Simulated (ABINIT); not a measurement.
# How the form of the self-energy moves the gap of Ag2S (P2_1/c), part 2 of 2

How much does the gap of Ag2S (P2_1/c) depend on the approximation to the self-energy?

ABINIT 10.8.3; LDA and many-body steps on it, plane waves. Known limits of the many-body steps: not at the basis limit; mesh may overstate the screening; d shell near the gap, gap tends to lie low; no spin-orbit coupling; coarse k mesh.

So far. Step 4 (G0W0, Godby-Needs plasmon pole): The gap on the mesh goes from 0.60 eV to 0.96 eV, a correction of +0.36 eV. Step 5 (G0W0, von der Linden-Horsch plasmon pole): Against G0W0 in ABINIT (2×2×2 mesh, 238 bands, screening to 114.3 eV, Godby-Needs plasmon pole), the gap moves by +0.024 eV.

### Step 6. G0W0, Engel-Farid plasmon pole

Level of this step: G0W0 on LDA, plane waves, norm-conserving pseudopotentials (ABINIT).

run.abi

```
acell 3*1.0 Angstrom
rprim 
  4.231000000000 0.000000000000 0.000000000000
  0.000000000000 6.930000000000 -0.000000000000
  -2.930223643900 -0.000000000000 7.755264427900
ntypat 2
znucl 47 16
natom 12
typat 1 1 1 1 1 1 1 1 2 2 2 2
xred 
  0.456200000000 0.983100000000 0.692500000000
  0.543800000000 0.483100000000 0.807500000000
  0.543800000000 0.016900000000 0.307500000000
  0.456200000000 0.516900000000 0.192500000000
  0.853500000000 0.678700000000 0.563800000000
  0.146500000000 0.178700000000 0.936200000000
  0.146500000000 0.321300000000 0.436200000000
  0.853500000000 0.821300000000 0.063800000000
  0.238800000000 0.762000000000 0.869400000000
  0.761200000000 0.262000000000 0.630600000000
  0.761200000000 0.238000000000 0.130600000000
  0.238800000000 0.738000000000 0.369400000000
pp_dirpath "pseudos"
pseudos "Ag.upf, S.upf"
ecut 39
ngkpt 2 2 2
nshiftk 1
shiftk 0 0 0
kptopt 1
chksymbreak 0
istwfk *1
occopt 1
irdwfk 1
optdriver 4
nband 238
gwcalctyp 0
ecutsigx 39
symsigma 1
nkptgw 1
kptgw 
  0.0000000000 0.0000000000 0.0000000000
bdgw 
  87 90
ecuteps 4.2
irdscr 1
ppmodel 4
indata_prefix "in"
outdata_prefix "out"
tmpdata_prefix "tmp"
gwmem 10
```

Started as:

```
OMP_NUM_THREADS=1 mpirun -n 16 abinit run.abi > log
```

Numbers of over 12 decimals in the logs are rounded to 6 here.

The log of the run:

```text
.Version 10.8.3 of ABINIT. v10.8.2 released Aug 2026.

 Symmetries : space group P2_1/c (# 14); Bravais mP (primitive monocl.)
[... echo of the input left out ...]
== DATASET  1 ==================================================================
-   mpi_nproc: 16, omp_nthreads: 1 (-1 if OMP is not activated)

--- !DatasetInfo
iteration_state: {dtset: 1, }
dimensions: {natom: 12, nkpt: 8, mband: 238, nsppol: 1, nspinor: 1, nspden: 1, mpw: 17888, }
cutoff_energies: {ecut:  39.0, pawecutdg:  -1.0, }
[...]
88   7.206 -18.795 -21.350   2.968   0.804  -0.244 -18.463   0.332   7.538
       89   7.805 -18.430 -16.909  -0.663   0.811  -0.234 -17.735   0.696   8.500
       90   8.089 -13.330  -9.422  -2.860   0.831  -0.203 -12.459   0.871   8.960

== END DATASET(S) ==============================================================
================================================================================

 -outvars: echo values of variables after computation  --------
           etotal      0.0000000000E+00
            nband         238
             nkpt           8
          spgroup          14
 [... the other variables as echoed above ...]

 Calculation completed.
```

Numbers from this step:

| Quantity | Value |
| --- | --- |
| G0W0 gap on the points computed | 0.9620 eV |
| starting gap on the mesh | 0.5989 eV |
| k of the valence top | 0, 0, 0 |
| k of the conduction bottom | 0, 0, 0 |
| least direct G0W0 gap on the computed points | 0.9620 eV |

Against G0W0 in ABINIT (2×2×2 mesh, 238 bands, screening to 114.3 eV, Godby-Needs plasmon pole), the gap moves by +0.000 eV.

### Step 7. One-shot Hartree-Fock

This step: one-shot Hartree-Fock on LDA, plane waves, norm-conserving pseudopotentials.

run.abi: that of step 6 with these lines changed.

```diff
@@ -34,4 +34,4 @@
 optdriver 4
-nband 238
-gwcalctyp 0
+nband 92
+gwcalctyp 5
 ecutsigx 39
@@ -43,5 +43,4 @@
   87 90
-ecuteps 4.2
-irdscr 1
-ppmodel 4
+ixc_sigma 40
+fftgw 31
 indata_prefix "in"
@@ -49,2 +48 @@
 tmpdata_prefix "tmp"
-gwmem 10
```

The log of the run:

```text
.Version 10.8.3 of ABINIT. v10.8.2 released Aug 2026.

 Symmetries : space group P2_1/c (# 14); Bravais mP (primitive monocl.)
[... echo of the input left out ...]
== DATASET  1 ==================================================================
-   mpi_nproc: 16, omp_nthreads: 1 (-1 if OMP is not activated)

--- !DatasetInfo
iteration_state: {dtset: 1, }
dimensions: {natom: 12, nkpt: 8, mband: 92, nsppol: 1, nspinor: 1, nspden: 1, mpw: 17888, }
cutoff_energies: {ecut:  39.0, pawecutdg:  -1.0, }
[...]
88   7.206 -18.795 -21.350   0.000   1.000   0.000 -21.350  -2.555   4.650
       89   7.805 -18.430 -16.909   0.000   1.000   0.000 -16.909   1.521   9.326
       90   8.089 -13.330  -9.422   0.000   1.000   0.000  -9.422   3.908  11.997

== END DATASET(S) ==============================================================
================================================================================

 -outvars: echo values of variables after computation  --------
           etotal      0.0000000000E+00
            nband          92
             nkpt           8
          spgroup          14
 [... the other variables as echoed above ...]

 Calculation completed.
```

Numbers from this step:

```
quasiparticle gap on the points computed              : 4.676 eV
starting gap on the mesh                              : 0.5989 eV
k of the valence top                                  : 0, 0, 0
k of the conduction bottom                            : 0, 0, 0
least direct quasiparticle gap on the computed points : 4.676 eV
```

Against G0W0 in ABINIT (2×2×2 mesh, 238 bands, screening to 114.3 eV, Godby-Needs plasmon pole), the gap moves by +3.714 eV.

### Step 8. Side by side

```
                                     run   mesh  bands  screening cutoff (eV)  DFT gap (eV)  gap on the mesh (eV)  direct (eV)  ε∞ used
          G0W0, Godby-Needs plasmon pole  2×2×2    238                  114.3         0.599                 0.962        0.962    30.53
G0W0, von der Linden-Horsch plasmon pole  2×2×2    238                  114.3         0.599                 0.986        0.986    30.53
          G0W0, Engel-Farid plasmon pole  2×2×2    238                  114.3         0.599                 0.962        0.962    30.53
                   one-shot Hartree-Fock  2×2×2      -                      -         0.599                 4.676        4.676        -
```

### Step 9. Results

| Property | Result |
| --- | --- |
| G0W0, Godby-Needs plasmon pole | 0.962 eV |
| G0W0, von der Linden-Horsch plasmon pole | 0.986 eV |
| G0W0, Engel-Farid plasmon pole | 0.962 eV |
| one-shot Hartree-Fock | 4.676 eV |
| known limits | not at the basis limit; mesh may overstate the screening; d shell near the gap, gap tends to lie low; no spin-orbit coupling; coarse k mesh |

**Reading.** G0W0, von der Linden-Horsch plasmon pole: +0.024 eV against G0W0, Godby-Needs plasmon pole. G0W0, Engel-Farid plasmon pole: no change against G0W0, Godby-Needs plasmon pole. One-shot Hartree-Fock: +3.714 eV against G0W0, Godby-Needs plasmon pole. Bare exchange alone opens the gap to 4.68 eV; against G0W0, correlation takes back 3.71 eV. Bands and cutoff are finite, so the gap is not at the basis limit. The miss can reach some tenths of an eV and take either sign; the mesh is an error of its own. In the G0W0 runs levels were corrected at 1 k point alone, so a gap called «on the mesh» is the least over those, and an edge elsewhere would be missed. The 2×2×2 mesh is coarse for this cell, which bears on the long-range parts of exchange and screening. For the LDA start: The RPA ε∞ on this mesh reaches over 25; with a narrow direct gap a coarse mesh can overstate it, and the correction is then too small. A d shell, filled or nearly so, lies near the gap. One-shot GW converges very slowly in bands there, not always from below, and on a semilocal start the gap tends to come out low; starts rich in exact exchange can overshoot instead. The many-body steps are scalar-relativistic: spin-orbit coupling is not in them.

[Paths, hosts, dates, memory and timing lines, banners, echoed tables and standing remarks are left out of the program output.]

[Logs are printed without paths, hosts, clocks, repeated set-up lines and the standing remarks that a program may print on its own settings, such as how far it seeks lower states.]

[Runs of the session that timed out or met a known fault of the program may be left out.]

[Hosts, paths, dates, database ids (printed as entryN), source tags and the programs' standing remarks are cut or masked in the printed files.]

[G0W0 gaps are taken among the corrected bands and points alone; a level outside them can change the order at an edge.]

[Where the unnamed code stands beside ABINIT at settings called matched, ABINIT's density can come from a denser mesh and the files from another edition; pairs whose starting gaps differed by over 0.03 eV were left out, so agreement reads better than it is.]
